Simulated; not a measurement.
# Collinear magnetic orders of HRh

Aim: find out whether HRh carries moments, and which collinear order costs least.

Calculated with an electronic-structure code; LDA; plane-wave spin-polarised DFT, collinear, default PAW files, self-consistent single point.

**1. The starting structure**

It takes space group Fm-3m (No. 225, cubic). Conventional cell: a = 4.025 Å, b = 4.025 Å, c = 4.025 Å, α = 90.00°, β = 90.00°, γ = 90.00°. Nearest to H lie 6 Rh at 2.01 Å. Nearest to Rh lie 6 H at 2.01 Å. Farther neighbours are not listed.

**2. Run 1 (ferro +)**

A self-consistent run from these starting moments shows which magnetic state they lead to.

All moments start parallel, the simplest order.

File input.yaml:

```yaml
crystal:
  lattice:
    - [0.0, 2.0124788818, 2.0124788818]
    - [2.0124788818, 0.0, 2.0124788818]
    - [2.0124788818, 2.0124788818, 0.0]
  atoms:
    - { symbol: H, position: [0.5, 0.5, 0.5] }
    - { symbol: Rh, position: [0.0, 0.0, 0.0], spin: 1.0 }
magnetization:
  spin_polarized: true
kpoints:
  mp_grid: { grid: [16, 16, 16] }
hamiltonian:
  xc: lda
scf:
  occupations: { method: fermi_dirac, width: 0.05 }
checkpoint:
  write: ground.run
  compress: false
  write_wavefunctions: false
  write_every: 100000
```

Command:

```sh
$ dft run input.yaml --threads 2 --pin off --max-ram 5120MiB --backend cpu --events-out ev --progress --plain --runs-dir out
```

Numbers of over 12 decimals in the logs are rounded to 6 here.

The program printed:

```text
Engine: dft, aarch64-unknown-linux-gnu
Pseudopotentials: kind: paw
Pseudopotential: H, paw, valence charge 1, recommended cutoff 420 eV (normal), H.paw
Pseudopotential: Rh, paw, valence charge 17, recommended cutoff 420 eV (normal), Rh.paw
Functional definition: SPW92
  exchange = slater_x
  correlation = pw_c
Crystal: 2 atoms, lattice volume = 16.301 Å³
Basis set: ecut = 420 eV, 331 PW (Γ)
Bands: 14, of which v1, the nominal top of the filled ones, is band 9 counted from 1 (8 counted from 0)
Symmetry: 48 space group operations
Space group: Fm-3m (ITA 225), of the structure as read, at distance tolerance 2.5e-5 Å
Magnetic group: BNS 225.116 (UNI 1618), of the structure as read, at distance tolerance 2.5e-5 Å
k-points: 145 of 4096
Non-local potential: H, projectors of the file, l = 0: 2, l = 1: 1
Non-local potential: Rh, projectors of the file, l = 0: 3, l = 1: 2, l = 2: 2, l = 3: 1
PAW form: soft (Blöchl's): semilocal exchange-correlation on the pseudo side does not see the compensation charge
PAW frozen core: Rh, regenerated for the run's functional, and the local potential with it (the file was generated under x = pbe(κ = 0.804, μ = 0.219515), c = pbe(β = 0.066725))
PAW one-centre angular grid: H, 110 points (default); XC on 64 Gauss nodes
PAW one-centre angular grid: Rh, 590 points (default); XC on 64 Gauss nodes
Initial density: superposition of atomic densities (chi_scale 0.1, normalization cell)
Starting moments: Σ|m| = 1 μB on 1 of 2 sites
Initial wavefunctions: pseudopotential atomic-orbital guess
Functional: x = slater, c = lda
SCF iter   1: F=—  HF=-6295.249386 eV  |F-HF|=—  |Δ(HF+E_count)|=         —  Δρ=8.80e-2 (↑8.80e-2 ↓3.18e-2)  dr2=1.88e0  dr2_m=2.68e-1  M=0.182 μB ∫|m|=0.185 μB  β_m=0.30  ethr=3.10e-3  ⟨swp⟩=4.5  Hψ=20659  notcnv=0
Mixer restart at iter 1: flushing history
preconditioner: auto → none  [metal: Δε(μ)=0.005 eV  Ē_g=13.459 eV  σ=0.050 eV  W_gap=0.02  n_scr=8 (ndim 8)  ℏωp=29.1 eV  f_vac=0.000  D(μ)=2.03/eV (n_scr^D=26)  sad-step TF]
SCF iter   2: F=—  HF=-6294.609040 eV  |F-HF|=—  |Δ(HF+E_count)|=   6.40e-1  Δρ=5.64e-2 (↑5.64e-2 ↓2.12e-2)  dr2=7.00e-1  dr2_m=1.31e-1  M=0.178 μB ∫|m|=0.182 μB  β_m=0.54  ethr=3.10e-3  ⟨swp⟩=2.0  Hψ=7602  notcnv=0  defer=89
SCF iter   3: F=—  HF=-6294.288712 eV  |F-HF|=—  |Δ(HF+E_count)|=   3.20e-1  Δρ=1.06e-2 (↑8.64e-3 ↓1.06e-2)  dr2=5.36e-3  dr2_m=1.04e-2  M=0.114 μB ∫|m|=0.118 μB  β_m=0.77  ethr=3.10e-3  ⟨swp⟩=2.0  Hψ=6520  notcnv=0  defer=89
SCF iter   4: F=—  HF=-6294.301813 eV  |F-HF|=—  |Δ(HF+E_count)|=   1.31e-2  Δρ=3.92e-3 (↑3.92e-3 ↓2.37e-3)  dr2=6.78e-4  dr2_m=1.36e-3  M=0.043 μB ∫|m|=0.046 μB  β_m=0.86  ethr=2.98e-5  ⟨swp⟩=2.0  Hψ=9912  notcnv=0  defer=102
SCF iter   5: F=—  HF=-6294.301455 eV  |F-HF|=—  |Δ(HF+E_count)|=   3.58e-4  Δρ=1.29e-3 (↑1.29e-3 ↓1.02e-3)  dr2=1.73e-5  dr2_m=1.97e-4  M=0.017 μB ∫|m|=0.018 μB  β_m=0.93  ethr=3.76e-6  ⟨swp⟩=2.0  Hψ=5434  notcnv=0  defer=102
SCF iter   6: F=—  HF=-6294.301425 eV  |F-HF|=—  |Δ(HF+E_count)|=   3.00e-5  Δρ=3.77e-4 (↑3.77e-4 ↓2.23e-4)  dr2=6.09e-5  dr2_m=1.01e-6  M=0.003 μB ∫|m|=0.003 μB  β_m=0.94  ethr=9.61e-8  ⟨swp⟩=2.6  Hψ=6617  notcnv=0  defer=102
SCF iter   7: F=—  HF=-6294.301421 eV  |F-HF|=—  |Δ(HF+E_count)|=   4.65e-6  Δρ=1.45e-4 (↑1.45e-4 ↓1.19e-4)  dr2=1.80e-7  dr2_m=2.59e-6  M=0.002 μB ∫|m|=0.002 μB  β_m=0.97  ethr=9.61e-8  ⟨swp⟩=2.3  Hψ=6507  notcnv=0  defer=102
SCF iter   8: F=—  HF=-6294.301420 eV  |F-HF|=—  |Δ(HF+E_count)|=   1.91e-7  Δρ=2.28e-5 (↑1.36e-5 ↓2.28e-5)  dr2=2.06e-7  dr2_m=4.79e-9  M=-0.000 μB ∫|m|=0.000 μB  β_m=0.85  ethr=9.99e-10  ⟨swp⟩=2.1  Hψ=6488  notcnv=0  defer=102
SCF iter   9: F=—  HF=-6294.301420 eV  |F-HF|=—  |Δ(HF+E_count)|=   4.64e-8  Δρ=6.38e-6 (↑5.66e-6 ↓6.38e-6)  dr2=1.76e-10  dr2_m=5.39e-9  M=-0.000 μB ∫|m|=0.000 μB  β_m=0.93  ethr=9.99e-10  ⟨swp⟩=2.1  Hψ=5399  notcnv=0  defer=101
SCF iter  10: F=—  HF=-6294.301420 eV  |F-HF|=—  |Δ(HF+E_count)|=  5.88e-10  Δρ=1.96e-7 (↑1.96e-7 ↓1.16e-7)  dr2=6.75e-12  dr2_m=9.06e-13  M=0.000 μB ∫|m|=0.000 μB  β_m=0.96  ethr=1.00e-12  ⟨swp⟩=2.0  Hψ=6770  notcnv=0  defer=101
SCF iter  11: F=-6294.301420 eV  HF=-6294.301420 eV  |F-HF|=3.64e-12  |Δ(HF+E_count)|=  5.46e-12  Δρ=3.16e-8 (↑3.16e-8 ↓2.93e-8)  dr2=4.27e-13  dr2_m=1.09e-15  M=-0.000 μB ∫|m|=0.000 μB  ethr=1.00e-12  ⟨swp⟩=1.0  Hψ=9280  notcnv=0
SCF 1 converged in 11 iterations: F = -6294.301420 eV  dr2 = 4.27e-13
  greatest PAW one-centre occupation: 1.000 electrons in one spin orbital (limit 2), on the Rh atom at site 1 (counted from 0), in its partial waves of l = 0
WARN: the starting moments were not kept: the SCF closed with an absolute magnetisation of 8.8e-8 μB, where they sum to 1 μB in size (1 site). That is at most 0.1 of that sum. Measured as dr2_m measures the in/out step, that magnetisation stands 4.6e-15 eV from none, at or under the dr2_threshold of 1.0e-7 eV: it is no larger than a step whose dr2_m would equal this threshold. The system may hold no moment; this SCF  [...]
SCF converged after 11 iterations
Magnetization: -0.0000 μB (9.0000 up, 9.0000 down)
Absolute magnetization: 0.0000 μB (∫|ρ↑−ρ↓|, with the PAW one-centre terms)
Spin contamination: 0.0000 ħ² per cell (⟨S²⟩ above its minimum at these occupations)
Per-site moments (μB) at R_I (Å): [(4.8588096280730595e-9, 0.830148), (-6.651242792643429e-8, 0.830148)]
Free energy (F): -6294.301420 eV
Harris-Foulkes:  -6294.301420 eV  (|F-HF|=3.64e-12)
Internal energy: -6294.281911 eV  (E = F + TS)
E sigma→0 (E₀):  -6294.291666 eV
Entropy (-TS):   -0.019509 eV (-9.755 meV/atom)
Fermi energy:    19.416835 eV
--- Per-component energies (eV) ---
  E_band       = -120.329684
  E_kinetic    = 588.151348
  E_local      = -1707.904483  (includes V_loc(G=0)·N_el)
  E_nonlocal   = 363.410302
  E_hartree    = 601.080193
  E_xc         = -229.633944
  E_vxc        = -289.939847  (∫ρ·V_xc dr)
  E_paw        = -3465.332188  (= ΣΔE_a)
  E_vpaw       = -276.207425  (= ΣTr[D̂ρ^β])
  E_aug_tail   = 0.000060  (compensation charges beyond the density's cutoff)
  E_ewald      = -2444.675682
  E_core_change = 0.622482  (= ΣΔE_core)
  E_smearing   = -0.019509  (= −TS)
  E_closure    = -0.000000  (closes the sum)
  Σ components = -6294.301420   (vs F -6294.301420, Δ=0.00e0)
```

Run time: 2.9 s. Hardware: 2 threads of Arm Neoverse V1, shared host; peak memory 0.3 GiB; 5.5 s of CPU time.

The column dr2 measures how far the density is from self-consistency, as an energy; F and HF (Harris–Foulkes) agree once it is small.

The site moment vanishes on all atoms.

The run ends non-magnetic by the rule used here (no moment over 0.15 μB; the largest is 0.000).

**3. Start 2: antiferro q=(0,1/2,1/2) +−**

Wavevectors q are in fractions of the reciprocal vectors of the first cell as typed.

Opposed moments come next; the k mesh has the same density, so that energies compare.

The cell is doubled to 4 atoms to hold this order.

input.yaml, the sections that differ from step 2:

```yaml
crystal:
  lattice:
    - [0.0, 2.0124788818, 2.0124788818]
    - [4.0249577636, 0.0, 4.0249577636]
    - [4.0249577636, 2.0124788818, 2.0124788818]
  atoms:
    - { symbol: H, position: [0.5, 0.0, 0.5] }
    - { symbol: H, position: [0.5, 0.5, 0.5] }
    - { symbol: Rh, position: [0.0, 0.0, 0.0], spin: 1.0 }
    - { symbol: Rh, position: [0.0, 0.5, 0.0], spin: -1.0 }
kpoints:
  mp_grid: { grid: [16, 8, 16] }
output:
  write_density: true
  write_potential: true
  elf: true
  volumetric_format: npy
# magnetization, hamiltonian, scf, checkpoint: as in step 2
```

The program printed:

```text
basis.fft_grid_basis auto: the FFT boxes are laid along the combinations [[1, 0, 0], [-1, 1, 0], [0, -1, 1]] of the cell's own vectors, 2.846, 4.930 and 2.846 Å long. The dense box has 20×36×20 points. Along the cell's own vectors, as sized, it would have 20×40×36, 2.00 times as many. basis.fft_grid_basis: typed keeps the cell's own vectors: state it where this run's energies or levels are differenced outside the eng [...]
[...]
Crystal: 4 atoms, lattice volume = 32.603 Å³
Basis set: ecut = 420 eV, 657 PW (Γ), FFT grids on a1, −a1+a2, −a2+a3
Bands: 23, of which v1, the nominal top of the filled ones, is band 18 counted from 1 (17 counted from 0)
Symmetry: 16 space group operations
[...]
k-points: 205 of 2048
[...]
Starting moments: Σ|m| = 2 μB on 2 of 4 sites
Starting magnetic order: antiferromagnet; a translation exchanges its spin sublattices: spin-degenerate at every k-point
[...]
SCF iter   1: F=—  HF=-12590.560063 eV  |F-HF|=—  |Δ(HF+E_count)|=         —  Δρ=6.97e-2 (↑6.97e-2 ↓6.97e-2)  dr2=3.72e0  dr2_m=6.89e-1  M=0.000 μB ∫|m|=0.153 μB  β_m=0.30  ethr=3.10e-3  ⟨swp⟩=5.0  Hψ=18046  notcnv=0
[...]
spin=Collinear: Kerker preconditioning applied to the charge; magnetization (m = ρ↑ − ρ↓) channel mixes plain (no charge-response kernel on spin).
SCF iter   2: F=—  HF=-12589.258245 eV  |F-HF|=—  |Δ(HF+E_count)|=    1.30e0  Δρ=4.61e-2 (↑4.61e-2 ↓4.61e-2)  dr2=1.39e0  dr2_m=3.56e-1  M=0.000 μB ∫|m|=0.121 μB  β_m=0.55  ethr=3.10e-3  ⟨swp⟩=2.7  Hψ=8602  notcnv=0  defer=25
[...]
SCF iter   9: F=-12588.602841 eV  HF=-12588.602841 eV  |F-HF|=3.64e-12  |Δ(HF+E_count)|=   1.42e-9  Δρ=2.02e-7 (↑2.02e-7 ↓2.02e-7)  dr2=2.67e-11  dr2_m=1.31e-12  M=0.000 μB ∫|m|=0.000 μB  ethr=7.69e-12  ⟨swp⟩=1.9  Hψ=13521  notcnv=0
SCF 1 converged in 9 iterations: F = -12588.602841 eV  dr2 = 2.67e-11
[...]
SCF converged after 9 iterations
Magnetization: 0.0000 μB (18.0000 up, 18.0000 down)
Absolute magnetization: 0.0000 μB (∫|ρ↑−ρ↓|, with the PAW one-centre terms)
[...]
Per-site moments (μB) at R_I (Å): [(2.9047428252922456e-8, 0.830148), (-2.9047428252922456e-8, 0.830148), (5.592470630129257e-7, 0.830148), (-5.592470630129257e-7, 0.830148)]
Free energy (F): -12588.602841 eV
[...]
Internal energy: -12588.563822 eV  (E = F + TS)
E sigma→0 (E₀):  -12588.583331 eV
Entropy (-TS):   -0.039019 eV (-9.755 meV/atom)
Fermi energy:    19.416837 eV
[...]
--- Band table (eV; the first three rows and the last of 410) ---
  k-point 0 ↑: bands = [... 14 lower, 18.0959, 18.0959, 19.3314, 19.8773, 19.8773, 20.8568, 25.3078, 29.3392, ... 1 higher]
  k-point 1 ↑: bands = [... 14 lower, 18.0599, 18.0599, 19.2068, 19.2181, 19.8066, 21.2781, 25.4520, 28.8414, ... 1 higher]
  k-point 2 ↑: bands = [... 14 lower, 17.9917, 17.9917, 18.2005, 18.8015, 19.7023, 21.5798, 25.7273, 28.2326, ... 1 higher]
  k-point 204 ↓: bands = [... 14 lower, 17.6960, 17.6960, 19.8800, 19.8800, 24.3839, 24.3839, 26.3728, 26.3728, ... 1 higher]
```

Run time: 17 s. Hardware: 2 threads; peak memory 0.56 GiB.

The site moment vanishes on all atoms.

The run ends non-magnetic by the rule used here (no moment over 0.15 μB; the largest is 0.000).

**4. Results**

| Item | Value |
| --- | --- |
| lowest state found | non-magnetic |
| starts that kept a moment | 0 of 2 |

In words: None of the 2 starts keeps a moment, so these runs find no magnetism at this level; orders in larger cells may still exist. The runs' energies spread over under 0.001 meV an atom.

Caveats: Only free energies at a smearing of 0.05 eV are compared; with states at the Fermi level the differences shift at zero width. Only 1 distinct collinear end states were compared; further patterns, canted and longer-period orders are not in the ranking. The cell is a computed entry of a database, at its computed volume; whether it is the phase that this substance takes at low temperature was not checked, so the results belong to this structure alone.

[Logs and program files are shortened in this print: banners, set-up blocks, solver, clock and traceback lines can be left out without a mark of their own.]

[Logs are printed without paths, hosts, clocks, repeated set-up lines and the standing remarks that a program may print on its own settings, such as how far it seeks lower states.]

[Hosts, paths, dates, database ids (printed as entryN), source tags and the programs' standing remarks are cut or masked in the printed files.]

[Where a cell is said to come from a database of computed structures, the database is the Materials Project.]
